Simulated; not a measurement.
# GdRh: exchange against doping, a fit and a prediction

How does one exchange coupling of GdRh follow doping? One row of the series is withheld as a test of the fit.

Method: PBEsol with U = 6 eV on Gd f; plane-wave spin-polarised DFT, collinear, default PAW files, exchange couplings from one run's states.

### Step 1. Set-up

The structure is cubic, space group Pm-3m (No. 221). Conventional cell: a = 3.435 Å, b = 3.435 Å, c = 3.435 Å, α = 90.00°, β = 90.00°, γ = 90.00°. Nearest to Gd lie 8 Rh at 2.97 Å. Nearest to Rh lie 8 Gd at 2.97 Å. Farther neighbours are not listed.

### Step 2. The reference run

The input, input.yaml:

```yaml
crystal:
  lattice:
    - [3.435, 0.0, 0.0]
    - [0.0, 3.435, 0.0]
    - [0.0, 0.0, 3.435]
  atoms:
    - { symbol: Gd, position: [0.0, 0.0, 0.0], spin: 7.1 }
    - { symbol: Rh, position: [0.5, 0.5, 0.5] }
magnetization:
  spin_polarized: true
kpoints:
  mp_grid: { grid: [12, 12, 12] }
  band_path:
    path:
      - [0.0, 0.0, 0.0]
      - [0.0, 0.5, 0.0]
      - [0.5, 0.5, 0.0]
      - [0.0, 0.0, 0.0]
      - [0.5, 0.5, 0.5]
      - [0.0, 0.5, 0.0]
      - [0.5, 0.5, 0.5]
    npoints: 11
hamiltonian:
  xc: pbesol
  hubbard:
    sites: [{ species: Gd, l: f, u_eff: 6.0 }]
    projectors: ortho-atomic
scf:
  occupations: { method: fermi_dirac, width: 0.1 }
  lower_state_search: "off"
output:
  write_bands: true
  eigenstates:
    nscf_kmesh: { grid: [12, 12, 12] }
    top_band: c54
    exchange_couplings: { magnetic: [{ species: Gd }] }
checkpoint:
  read: ground.run
```

Command:

```console
$ dft run input.yaml --threads 4 --pin off --max-ram 8192MiB --backend cpu --events-out ev --progress --plain --runs-dir out
```

Numbers of over 12 decimals in the logs are rounded to 6 here.

Log:

```text
[...]
k-point 1 ↑: bands = [... 14 lower, 9.8843, 11.5949, 13.5567, 13.5934, 15.8186, 15.8186, 15.8516, 19.2619, ... 4 higher]
  k-point 2 ↑: bands = [... 14 lower, 9.8732, 12.0004, 13.7426, 13.8697, 15.8135, 15.8135, 15.9352, 18.9432, ... 4 higher]
  k-point 83 ↓: bands = [... 14 lower, 16.7883, 16.7883, 20.3622, 20.9990, 20.9990, 20.9990, 21.1438, 21.1438, ... 4 higher]
Occupation matrices written to <dir>
[key lines of the parts left out:]
SCF converged after 2 iterations
Magnetization: 7.0918 μB (21.0459 up, 13.9541 down)
Free energy (F): -15567.969286 eV
Fermi energy:    17.474984 eV
```

It took 1.8 min on 4 threads of Arm Neoverse V2, shared host; peak memory 2 GiB.

The state is ferromagnetic, the couplings are taken by the formula for constrained moments, and E = −Σ J_ij e_i·e_j over ordered pairs of unit vectors. The series follows the Gd–Gd pairs at 3.44 Å that are the strongest in this run. The other runs add or remove electrons against a uniform background charge and converge the same order anew.

### Step 3. The series

| added electrons n (a cell) | J (meV) | mean-field temperature (K) | largest moment (μB) | cheapest rotation on the mesh | gap |
| --- | --- | --- | --- | --- | --- |
| -0.4 | 0.7149 | 37.4 | 7.06 | negative | none |
| -0.2 | 0.6029 | 44.5 | 7.07 | not negative | none |
| 0 | 0.4981 | 34.7 | 7.07 | not negative | none |
| +0.2 | ? | ? | ? | ? | ? |
| +0.4 | 0.3827 | 40.6 | 7.09 | not negative | none |

The cheapest rotation is the lowest energy of a small turn of the moments; a negative one marks a state that is not the lowest by its couplings. Wanted: J at added electrons n = +0.2.

### Step 4. The fit

J follows the band filling; over a short range a straight line is the first thing to try: |J| = a + b n.

| x = n | y = \|J\| | x − x̄ | y − ȳ | fit |
| --- | --- | --- | --- | --- |
| -0.4 | 0.7149 | -0.35 | 0.165 | 0.6932 |
| -0.2 | 0.6029 | -0.15 | 0.0533 | 0.6112 |
| 0 | 0.4981 | 0.0500 | -0.0515 | 0.5291 |
| 0.4 | 0.3827 | 0.450 | -0.167 | 0.3651 |

With x̄ = -0.05000 and ȳ = 0.5496, least squares gives b = Σ(x − x̄)(y − ȳ)/Σ(x − x̄)² = -0.4101 and a = ȳ − b x̄ = 0.5291. At x = 0.2 the line gives y = 0.4471, so J = 0.447 meV.

### Step 5. Summary of results

- J predicted by the fit: 0.447 meV
- J of the withheld run: 0.404 meV
- mean-field temperature of the withheld run: 31.0 K
- largest moment of the withheld run: 7.07 μB
- its cheapest rotation and gap: not negative, none

The fit predicts 0.447 meV, and the withheld run gave 0.404 meV: a miss of 11 %. The line holds the rows used within 7 % of J. The size of J changes by -0.41 meV for each added electron a cell. In 2 of the 5 runs the program gave no Tyablikov temperature (state not lowest and mean unsettled). Where the cheapest rotation is negative the state is not the lowest by its own couplings, or nearly so, and the mean-field temperature can be that of another order; the fit is made on J alone.

**Limits.** Leaving out the upper third of the empty bands moves the rigid couplings by up to 5.6 % in these runs, a measure of how firm the rows are. Doping is by a uniform background charge. Couplings of f moments are uncertain: rigid ones can be several times the constrained ones, and both can miss. Temperatures are mean-field values for classical spins, which lie above the model's own transition. Against total energies, these couplings put the other orders at 2.9 meV («antiferro q=(0,0,1/2) +−», self-consistent 2.7), 5.1 meV («antiferro q=(0,1/2,1/2) +−», self-consistent 4.5) and 6.4 meV («antiferro q=(1/2,1/2,1/2) +−», self-consistent 5.8) a magnetic atom above «ferro +» (free energies at a smearing of 0.1 eV; pairs out to 11.4 Å, the last 1 Å of which moves the sums by up to 0.67 meV; q in fractions of the reciprocal vectors of the smallest cell). The cell is a database entry; whether it is the phase that this substance takes at low temperature was not checked, so the results belong to this structure alone. Left out of this account: 1 Monte Carlo run that failed a check (kept pairs that miss the full mean field or do not join the spins in all directions, a cold end out of equilibrium, or a doubtful anisotropy). The program's own search for lower states was off in the run that this rests on. The 4f shell is half filled, so it carries no orbital moment to first order.

[Logs and program files are shortened in this print: banners, set-up blocks, solver, clock and traceback lines can be left out without a mark of their own.]

[Logs are printed without paths, hosts, clocks, repeated set-up lines and the standing remarks that a program may print on its own settings, such as how far it seeks lower states.]

[Hosts, paths, dates, database ids (printed as entryN), source tags and the programs' standing remarks are cut or masked in the printed files.]

[Where a cell is said to come from a database of computed structures, the database is the Materials Project.]
